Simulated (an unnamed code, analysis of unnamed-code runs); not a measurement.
**The vacancy V_B in BN (P6_3/mmc) at charge −1**

Aim: the structure, spin and electronic states of V_B in BN (P6_3/mmc) with charge −1. The model is a cell of 96 host atoms with 1 B taken out.

Main program and level: unnamed code; plane-wave PAW DFT, LDA; relaxation and single points of a defect supercell at fixed charge in a uniform background.

## (1) The structure

The cell holds 95 atoms: 47 B and 48 N. Cell: a = 8.674 Å, b = 8.674 Å, c = 13.322 Å, α = 90.0°, β = 90.0°, γ = 120.0°. It derives from BN (space group P6_3/mmc). Nearest the centre at fractional (0.500, 0.667, 0.375): N82 at 1.45 Å, N81 at 1.45 Å, N36 at 1.45 Å, B76 at 2.50 Å, B30 at 2.50 Å, B6 at 2.50 Å, B29 at 2.50 Å, B77 at 2.50 Å. The cell carries charge −1.

The host's dielectric constants go in as inputs: (4.79, 4.79, 2.73) for the electrons alone, (6.56, 6.56, 3.17) with the ions, from a response run on this crystal (DFPT, PBEsol) at that run's own cell.

The cell's shortest repeat is 8.7 Å.

The run is spin-polarised, with the moment locked to 2 μB.

## (2) Geometry, LDA

Random displacements of about 0.05 Å break the site symmetry at the start, so that the relaxation can reach a distorted minimum if there is one. Forces are taken at the zone centre alone. The cell holds 1 electron more than the neutral one, with a uniform background that keeps it neutral on the whole. The moment is locked at 2 μB to get this spin state; other moments, where tried, are runs of their own.

Contents of qm1_M2.relax_smeared/input.yaml:

```yaml
crystal:
  lattice:
    - [3.756, 2.168528, 0.0]
    - [-3.756, 2.168528, 0.0]
    - [0.0, 0.0, 6.661]
  atoms:
    - { symbol: B, position: [0.0, 0.66666667, 0.25] }
    - { symbol: B, position: [0.33333333, 0.33333333, 0.25] }
    - { symbol: B, position: [0.66666667, 0.0, 0.25] }
    - { symbol: B, position: [0.0, 0.33333333, 0.75] }
    - { symbol: B, position: [0.33333333, 0.0, 0.75] }
    - { symbol: B, position: [0.66666667, 0.66666667, 0.75] }
    - { symbol: "N", position: [0.0, 0.33333333, 0.25] }
    - { symbol: "N", position: [0.33333333, 0.0, 0.25] }
    - { symbol: "N", position: [0.66666667, 0.66666667, 0.25] }
    - { symbol: "N", position: [0.0, 0.66666667, 0.75] }
    - { symbol: "N", position: [0.33333333, 0.33333333, 0.75] }
    - { symbol: "N", position: [0.66666667, 0.0, 0.75] }
  supercell: [2, 2, 2]
  defects: [{ vacancy: 75 }]
total_charge: -1
basis:
  ecutwfc: 420
  xc_grid: 2
hamiltonian:
  xc: lda
kpoints:
  mp_grid: { grid: [1, 1, 1] }
magnetization:
  spin_polarized: true
  initial_magnetization: 2
  spin_locking: { lock_magnetization: hard }
scf:
  occupations: { method: fermi_dirac, width: 0.01 }
  max_iter: 100
output:
  forces: true
  charged_corrections: { epsilon: [4.79, 4.79, 2.73], static_epsilon: [6.56, 6.56, 3.17] }
relax:
  f_tol: 0.01
  max_steps: 80
  random_displacement: { amplitude: 0.05, seed: 7 }
checkpoint:
  write: "../qm1_M2.relax_smeared.run"
  compress: false
  write_wavefunctions: true
  write_every: 100000
```

Started as:

```
$ dft run input.yaml --threads 4 --pin off --max-ram 7536MiB --backend cpu --events-out ev --progress --plain --runs-dir out
```

Numbers of over 12 decimals in the logs are rounded to 6 here.

The program printed:

```text
[... repeated set-up lines and file paths are left out, and long positions are rounded to six places ...]
Engine: dft, x86_64-unknown-linux-gnu
Pseudopotentials: kind: paw
Pseudopotential: B, paw, valence charge 3, recommended cutoff 420 eV (normal), B.paw
Pseudopotential: N, paw, valence charge 5, recommended cutoff 420 eV (normal), N.paw
Functional definition: SPW92
  exchange = slater_x
  correlation = pw_c
Crystal: 95 atoms, lattice volume = 868.061 Å³
Basis set: ecut = 420 eV, 17007 PW (Γ), exchange–correlation on 120×120×180 points (8 copies of the dense FFT grid, shifted against one another)
Bands: 287, of which v1, the nominal top of the filled ones, is band 191 counted from 1 (190 counted from 0)
Symmetry: 1 space group operations
k-points: 1
Non-local potential: B, projectors of the file, l = 0: 2, l = 1: 2, l = 2: 1
Non-local potential: N, projectors of the file, l = 0: 2, l = 1: 2, l = 2: 1
PAW form: soft (Blöchl's): semilocal exchange-correlation on the pseudo side does not see the compensation charge
PAW frozen core: B, regenerated for the run's functional, and the local potential with it (the file was generated under x = pbe(κ = 0.804, μ = 0.219515), c = pbe(β = 0.066725))
PAW frozen core: N, regenerated for the run's functional, and the local potential with it (the file was generated under x = pbe(κ = 0.804, μ = 0.219515), c = pbe(β = 0.066725))
PAW one-centre angular grid: B, 110 points (default); XC on 64 Gauss nodes
PAW one-centre angular grid: N, 110 points (default); XC on 64 Gauss nodes
Starting moments: Σ|m| = 2 μB on 95 of 95 sites
Initial wavefunctions: pseudopotential atomic-orbital guess
Functional: x = slater, c = lda
SCF iter   1: F=—  HF=-25156.118261 eV  |F-HF|=—  |Δ(HF+E_count)|=         —  Δρ=7.25e-2 (↑7.19e-2 ↓7.25e-2)  dr2=1.71e2  dr2_m=1.27e0  M=2.000 μB ∫|m|=2.048 μB  β_m=0.30  ethr=3.10e-3  ⟨swp⟩=6.0  Hψ=2598  notcnv=0  defer=90
preconditioner: auto → Resta (q_TF=auto, 2.379 Å⁻¹)  ε∞=3.2  [insulator: Δε(μ)=0.417 eV  Ē_g=16.530 eV  σ=0.010 eV  W_gap=1.00  n_scr=196 (ndim 8)  ℏωp=24.6 eV  f_vac=0.000  D(μ)=0.00/eV (n_scr^D=0)  ε∞_Penn≈3.2]
spin=Collinear: Resta preconditioning applied to the charge; magnetization (m = ρ↑ − ρ↓) channel mixes plain (no charge-response kernel on spin).
SCF iter   2: F=—  HF=-25114.285498 eV  |F-HF|=—  |Δ(HF+E_count)|=    4.18e1  Δρ=4.21e-2 (↑4.17e-2 ↓4.21e-2)  dr2=5.67e1  dr2_m=6.21e-1  M=2.000 μB ∫|m|=2.049 μB  β_m=0.48  ethr=3.10e-3  ⟨swp⟩=2.0  Hψ=1054  notcnv=0  defer=180
SCF iter   3: F=—  HF=-25092.796297 eV  |F-HF|=—  |Δ(HF+E_count)|=    2.15e1  Δρ=1.27e-2 (↑1.26e-2 ↓1.27e-2)  dr2=4.54e0  dr2_m=6.40e-2  M=2.000 μB ∫|m|=2.104 μB  β_m=0.62  ethr=3.10e-3  ⟨swp⟩=2.0  Hψ=788  notcnv=0  defer=180
SCF iter   4: F=—  HF=-25090.911137 eV  |F-HF|=—  |Δ(HF+E_count)|=    1.89e0  Δρ=2.11e-3 (↑2.00e-3 ↓2.11e-3)  dr2=1.38e-1  dr2_m=1.75e-3  M=2.000 μB ∫|m|=2.184 μB  β_m=0.77  ethr=1.19e-3  ⟨swp⟩=2.5  Hψ=989  notcnv=0  defer=180
SCF iter   5: F=—  HF=-25090.919660 eV  |F-HF|=—  |Δ(HF+E_count)|=   8.52e-3  Δρ=1.88e-3 (↑1.22e-3 ↓1.88e-3)  dr2=9.09e-2  dr2_m=1.90e-3  M=2.000 μB ∫|m|=2.179 μB  β_m=0.66  ethr=3.62e-5  ⟨swp⟩=3.0  Hψ=743  notcnv=0  defer=180
SCF iter   6: F=—  HF=-25090.905908 eV  |F-HF|=—  |Δ(HF+E_count)|=   1.38e-2  Δρ=3.90e-4 (↑3.39e-4 ↓3.90e-4)  dr2=3.15e-3  dr2_m=5.75e-5  M=2.000 μB ∫|m|=2.182 μB  β_m=0.68  ethr=2.38e-5  ⟨swp⟩=2.5  Hψ=699  notcnv=0  defer=180
SCF iter   7: F=—  HF=-25090.905970 eV  |F-HF|=—  |Δ(HF+E_count)|=   6.20e-5  Δρ=1.08e-4 (↑1.05e-4 ↓1.08e-4)  dr2=2.92e-4  dr2_m=3.34e-6  M=2.000 μB ∫|m|=2.182 μB  β_m=0.70  ethr=8.24e-7  ⟨swp⟩=2.0  Hψ=836  notcnv=0  defer=180
SCF iter   8: F=—  HF=-25090.907005 eV  |F-HF|=—  |Δ(HF+E_count)|=   1.03e-3  Δρ=4.18e-5 (↑3.85e-5 ↓4.18e-5)  dr2=4.94e-5  dr2_m=4.31e-7  M=2.000 μB ∫|m|=2.182 μB  β_m=0.70  ethr=7.65e-8  ⟨swp⟩=2.0  Hψ=816  notcnv=0  defer=180
SCF iter   9: F=—  HF=-25090.907009 eV  |F-HF|=—  |Δ(HF+E_count)|=   3.67e-6  Δρ=1.37e-5 (↑1.17e-5 ↓1.37e-5)  dr2=4.98e-6  dr2_m=7.09e-8  M=2.000 μB ∫|m|=2.182 μB  β_m=0.64  ethr=1.29e-8  ⟨swp⟩=2.0  Hψ=706  notcnv=0  defer=180
SCF iter  10: F=-25090.907009 eV  HF=-25090.907009 eV  |F-HF|=5.44e-8  |Δ(HF+E_count)|=   2.20e-8  Δρ=4.05e-6 (↑3.44e-6 ↓4.05e-6)  dr2=3.51e-7  dr2_m=1.09e-8  M=2.000 μB ∫|m|=2.182 μB  ethr=6.54e-10  ⟨swp⟩=3.5  Hψ=1384  notcnv=0
SCF 1 converged in 10 iterations: F = -25090.907009 eV  dr2 = 3.51e-7
  greatest PAW one-centre occupation: 0.820 electrons in one spin orbital (limit 2), on the N atom at site 81 (counted from 0), in its partial waves of l = 0
relax step   1: F+E_penalty+E_count = -25090.90700867 eV  Δ(F+E_penalty+E_count) = +0.000e0 eV  max|allowed force component| = 4.692e0 eV/Å  Δτ_max = 0.0000 Å  (10 SCF iters, dr2 threshold 2.50e-6 eV, accepted)
[... the SCF cycles and remarks between the steps are left out from here to the last step ...]
relax step   2: F+E_penalty+E_count = -25094.64308413 eV  Δ(F+E_penalty+E_count) = -3.736e0 eV  max|allowed force component| = 2.395e0 eV/Å  Δτ_max = 0.1582 Å  (7 SCF iters, dr2 threshold 1.00e-4 eV, accepted)
relax step   3: F+E_penalty+E_count = -25095.82334416 eV  Δ(F+E_penalty+E_count) = -1.180e0 eV  max|allowed force component| = 7.777e-1 eV/Å  Δτ_max = 0.2000 Å  (7 SCF iters, dr2 threshold 1.00e-4 eV, accepted)
relax step   4: F+E_penalty+E_count = -25095.92366374 eV  Δ(F+E_penalty+E_count) = -1.003e-1 eV  max|allowed force component| = 1.022e-1 eV/Å  Δτ_max = 0.1346 Å  (7 SCF iters, dr2 threshold 6.38e-5 eV, accepted)
relax step   5: F+E_penalty+E_count = -25095.94601894 eV  Δ(F+E_penalty+E_count) = -2.236e-2 eV  max|allowed force component| = 5.823e-2 eV/Å  Δτ_max = 0.0469 Å  (9 SCF iters, dr2 threshold 6.53e-7 eV, accepted)
relax step   6: F+E_penalty+E_count = -25095.97696633 eV  Δ(F+E_penalty+E_count) = -3.095e-2 eV  max|allowed force component| = 1.423e-2 eV/Å  Δτ_max = 0.0567 Å  (9 SCF iters, dr2 threshold 2.12e-7 eV, accepted)
relax step   7: F+E_penalty+E_count = -25095.98281059 eV  Δ(F+E_penalty+E_count) = -5.844e-3 eV  max|allowed force component| = 1.525e-2 eV/Å  Δτ_max = 0.0379 Å  (10 SCF iters, accepted)
relax step   8: F+E_penalty+E_count = -25095.98435043 eV  Δ(F+E_penalty+E_count) = -1.540e-3 eV  max|allowed force component| = 1.302e-2 eV/Å  Δτ_max = 0.0383 Å  (8 SCF iters, accepted)
relax step   9: F+E_penalty+E_count = -25095.98448540 eV  Δ(F+E_penalty+E_count) = -1.350e-4 eV  max|allowed force component| = 1.161e-2 eV/Å  Δτ_max = 0.0054 Å  (7 SCF iters, dr2 threshold 1.23e-7 eV, accepted)
SCF iter   1: F=—  HF=-25095.986549 eV  |F-HF|=—  |Δ(HF+E_count)|=         —  Δρ=6.09e-4 (↑6.09e-4 ↓6.00e-4)  dr2=9.97e-3  dr2_m=3.36e-4  M=2.000 μB ∫|m|=2.196 μB  β_m=0.30  ethr=2.68e-5  ⟨swp⟩=5.0  Hψ=1600  notcnv=0  defer=180
SCF iter   2: F=—  HF=-25095.984792 eV  |F-HF|=—  |Δ(HF+E_count)|=   1.76e-3  Δρ=4.18e-4 (↑4.18e-4 ↓4.14e-4)  dr2=4.06e-3  dr2_m=1.81e-4  M=2.000 μB ∫|m|=2.196 μB  β_m=0.58  ethr=2.61e-6  ⟨swp⟩=1.0  Hψ=662  notcnv=0  defer=180
SCF iter   3: F=—  HF=-25095.983671 eV  |F-HF|=—  |Δ(HF+E_count)|=   1.12e-3  Δρ=5.90e-5 (↑4.77e-5 ↓5.90e-5)  dr2=1.13e-4  dr2_m=6.76e-6  M=2.000 μB ∫|m|=2.196 μB  β_m=0.79  ethr=1.06e-6  ⟨swp⟩=2.0  Hψ=683  notcnv=0  defer=180
SCF iter   4: F=—  HF=-25095.983622 eV  |F-HF|=—  |Δ(HF+E_count)|=   4.87e-5  Δρ=2.82e-5 (↑1.94e-5 ↓2.82e-5)  dr2=2.17e-5  dr2_m=5.02e-7  M=2.000 μB ∫|m|=2.196 μB  β_m=0.68  ethr=2.97e-8  ⟨swp⟩=2.0  Hψ=693  notcnv=0  defer=180
SCF iter   5: F=—  HF=-25095.984600 eV  |F-HF|=—  |Δ(HF+E_count)|=   9.78e-4  Δρ=1.06e-5 (↑7.15e-6 ↓1.06e-5)  dr2=3.59e-6  dr2_m=7.35e-8  M=2.000 μB ∫|m|=2.196 μB  β_m=0.67  ethr=5.68e-9  ⟨swp⟩=2.0  Hψ=728  notcnv=0  defer=180
SCF iter   6: F=—  HF=-25095.984599 eV  |F-HF|=—  |Δ(HF+E_count)|=   7.65e-7  Δρ=3.02e-6 (↑2.91e-6 ↓3.02e-6)  dr2=4.43e-7  dr2_m=3.90e-9  M=2.000 μB ∫|m|=2.196 μB  β_m=0.78  ethr=9.41e-10  ⟨swp⟩=2.0  Hψ=706  notcnv=0  defer=180
SCF iter   7: F=—  HF=-25095.984599 eV  |F-HF|=—  |Δ(HF+E_count)|=   8.24e-8  Δρ=1.97e-6 (↑1.82e-6 ↓1.97e-6)  dr2=1.20e-7  dr2_m=9.87e-10  M=2.000 μB ∫|m|=2.196 μB  β_m=0.71  ethr=2.62e-11  ⟨swp⟩=4.0  Hψ=1354  notcnv=0
SCF iter   8: F=-25095.984599 eV  HF=-25095.984599 eV  |F-HF|=4.91e-10  |Δ(HF+E_count)|=   3.13e-8  Δρ=3.16e-7 (↑2.73e-7 ↓3.16e-7)  dr2=3.09e-9  dr2_m=1.37e-10  M=2.000 μB ∫|m|=2.196 μB  ethr=2.62e-11  ⟨swp⟩=3.0  Hψ=1342  notcnv=0
SCF 10 converged in 8 iterations: F = -25095.984599 eV  dr2 = 3.09e-9
relax step  10: F+E_penalty+E_count = -25095.98459914 eV  Δ(F+E_penalty+E_count) = -1.137e-4 eV  max|allowed force component| = 5.801e-3 eV/Å  Δτ_max = 0.0105 Å  (8 SCF iters, accepted)
NSCF: frozen V_eff on 1 k-points
the band table was solved once a step of the walk had ended and its energy, with any forces and stress, was formed, with the checks that follow a solve (2733 applications of the Hamiltonian). They found nothing against the state; [...]
SCF converged after 8 iterations
Stability checked in part: among states of this total moment the steps that led to this state did not find it unstable. No probe was made; neither looks for a lower state of another moment (fixed_total_moment; see scf.lower_state_search)
Magnetization: 2.0000 μB (192.0000 up, 190.0000 down)
Absolute magnetization: 2.1987 μB (∫|ρ↑−ρ↓|, with the PAW one-centre terms)
Spin contamination: 0.0075 ħ² per cell (⟨S²⟩ above its minimum at these occupations)
Per-site moments (μB) at R_I (Å): [(-5.768829415742512e-5, 0.595759), (-5.761637166709876e-5, 0.595769), (-5.7934530209119785e-5, 0.595771), [... 92 left out ...]
Free energy (F): -25095.984599 eV
Harris-Foulkes:  -25095.984599 eV  (|F-HF|=4.91e-10)
Internal energy: -25095.984599 eV  (E = F + TS)
E sigma→0 (E₀):  -25095.984599 eV
Fermi energy:    5.943001 (↑ 6.782325, ↓ 5.900495) eV
--- Per-component energies (eV) ---
  E_band       = -1022.421240
  E_kinetic    = 8740.421642
  E_local      = -16840.976937  (includes V_loc(G=0)·N_el)
  E_nonlocal   = 2866.360745
  E_hartree    = 5398.716989
  E_xc         = -4343.448597
  E_vxc        = -5418.384451  (∫ρ·V_xc dr)
  E_paw        = -9131.727523  (= ΣΔE_a)
  E_vpaw       = -1167.280982  (= ΣTr[D̂ρ^β])
  E_aug_tail   = 0.004644  (compensation charges beyond the density's cutoff)
  E_ewald      = -11791.331887
  E_core_change = 5.996325  (= ΣΔE_core)
  E_smearing   = -0.000000  (= −TS)
  E_closure    = 0.000000  (closes the sum)
  E_deformation_potential = -13.415567  (in the stress; not in F)
  Σ components = -25095.984599   (vs F -25095.984599, Δ=0.00e0)
--- Forces (eV/Å), atoms counted from 1 ---
  atom   1  B      0.00123663    -0.00279810    -0.00154612
  atom   2  B      0.00040135    -0.00080359    -0.00210373
  [... 3 atoms left out ...]
  atom   6  B      0.00138508    -0.00013401    -0.00270964
  [... 22 atoms left out ...]
  atom  29  B      0.00010987    -0.00226176     0.00032094
  atom  30  B     -0.00175950     0.00234154     0.00314002
  [... 4 atoms left out ...]
  atom  35  N     -0.00060864    -0.00281972    -0.00366329
  atom  36  N     -0.00035223    -0.00007601     0.00580063
  [... 16 atoms left out ...]
  atom  53  B     -0.00265699     0.00344156    -0.00443282
  [... 22 atoms left out ...]
  atom  76  B      0.00046209     0.00197281     0.00035564
  atom  77  B      0.00087239     0.00255159     0.00006299
  [... 3 atoms left out ...]
  atom  81  N     -0.00169733    -0.00137341     0.00278074
  atom  82  N      0.00259609    -0.00284459     0.00146424
  [... 13 atoms left out ...]
  max |Σ_I F_I| component: 2.99e-5 eV/Å
--- Charged-cell corrections in eV (Makov–Payne, q = -1.000 e, ε = [6.560, 6.560, 3.170]) ---
  F (periodic)     = -25095.984599  (uncorrected; the corrections below are reported, never added to it)
  E_corr1          = +0.280647  (monopole, q²α_M/2ε̄L, of the cell on which ε is isotropic)
  F Makov-Payne    = -25095.703952  (F + E_corr1; no measured alignment; for a localised charge, not one spread in a band: unchecked)
  no potential alignment in this run, which stands beside a crystal: run the host's input off dft write-host-input, and read the two finished runs by dft place-levels (neither reads a slab, a wire or a sheet, whose cell leaves a vacuum)
--- Band table (eV) ---
  k-point 0 ↑: bands = ["-13.5996", "-13.2139", "-13.2069", "-12.4172", [... 279 left out ...] "16.0805", "16.0842", "16.0846", "16.0869"]
  k-point 0 ↓: bands = ["-13.5996", "-13.2141", "-13.2055", "-12.3416", [... 279 left out ...] "16.0849", "16.0876", "16.0889", "16.0889"]
--- Relaxed structure (10 steps of the walk, 10 accepted, 0 SCFs on fresh bases) ---
  F+E_penalty+E_count = -25095.98459914 eV   max|allowed force component| = 5.801e-3 eV/Å
  atoms:
    - { symbol: B, position: [0.000174, 0.333047, 0.131936] }
    - { symbol: B, position: [0.166825, 0.166384, 0.131934] }
    [... 3 atoms left out ...]
    - { symbol: B, position: [0.334819, 0.335052, 0.374835] }
    [... 22 atoms left out ...]
    - { symbol: B, position: [0.168957, 0.500935, 0.374808] }
    - { symbol: B, position: [0.334055, 0.831126, 0.374919] }
    [... 4 atoms left out ...]
    - { symbol: N, position: [0.165300, 0.666037, 0.375028] }
    - { symbol: N, position: [0.324439, 0.490540, 0.374325] }
    [... 16 atoms left out ...]
    - { symbol: B, position: [0.665793, -0.003009, 0.374981] }
    [... 22 atoms left out ...]
    - { symbol: B, position: [0.665015, 0.500153, 0.374988] }
    - { symbol: B, position: [0.830889, 0.831899, 0.374997] }
    [... 3 atoms left out ...]
    - { symbol: N, position: [0.499928, 0.841508, 0.374692] }
    - { symbol: N, position: [0.675404, 0.666034, 0.374824] }
    [... 13 atoms left out ...]
```

Wall time 45 s (4 threads of AMD EPYC 9R45, shared host); peak memory 1.6 GiB; 2.8 min of CPU time.

The steps of the relaxation:

| step | energy less that of the first step (eV) | largest force component (eV/Å) |
| --- | --- | --- |
| 1 | 0.0000 | 4.6923 |
| 2 | -3.7361 | 2.3948 |
| 3 | -4.9163 | 0.7777 |
| 4 | -5.0167 | 0.1022 |
| 5 | -5.0390 | 0.0582 |
| 6 | -5.0700 | 0.0142 |
| 7 | -5.0758 | 0.0152 |
| 8 | -5.0773 | 0.0130 |
| 9 | -5.0775 | 0.0116 |
| 10 | -5.0776 | 0.0058 |

The atoms that moved most (Å, from the sites as typed, ahead of the random displacement, the mean shift of all atoms taken out):

| atom | dx | dy | dz | length |
| --- | --- | --- | --- | --- |
| B27 | -0.001 | 0.003 | 0.107 | 0.107 |
| B74 | -0.003 | -0.001 | 0.107 | 0.107 |
| B73 | 0.002 | -0.001 | 0.107 | 0.107 |
| B85 | -0.002 | -0.002 | -0.106 | 0.106 |
| B84 | 0.003 | -0.002 | -0.106 | 0.106 |
| B39 | 0.001 | 0.003 | -0.105 | 0.105 |
| B26 | 0.000 | 0.001 | 0.096 | 0.096 |
| B49 | -0.001 | 0.001 | 0.095 | 0.095 |

The largest force component ends at 0.0058 eV/Å, within the tolerance of 0.01 eV/Å. The energy fell by 5.08 eV, counted from the randomly displaced start.

Neighbours of the ideal centre at the end:

| atom | distance (Å) |
| --- | --- |
| N81 | 1.517 |
| N82 | 1.524 |
| N36 | 1.525 |
| B53 | 2.481 |
| B30 | 2.482 |
| B77 | 2.486 |
| B29 | 2.487 |
| B76 | 2.490 |
| B6 | 2.491 |

[end of part 1 of 2]

[Logs are printed without paths, hosts, clocks, repeated set-up lines and the standing remarks that a program may print on its own settings, such as how far it seeks lower states.]

[Hosts, paths, dates, database ids (printed as entryN), source tags and the programs' standing remarks are cut or masked in the printed files.]

[A defect's name tells the site on which it was built; relaxed atoms can leave that site.]

[For some hosts the program warned that the k-mesh of the response run may be too coarse for force constants and the static dielectric constant; such warnings are not shown here.]
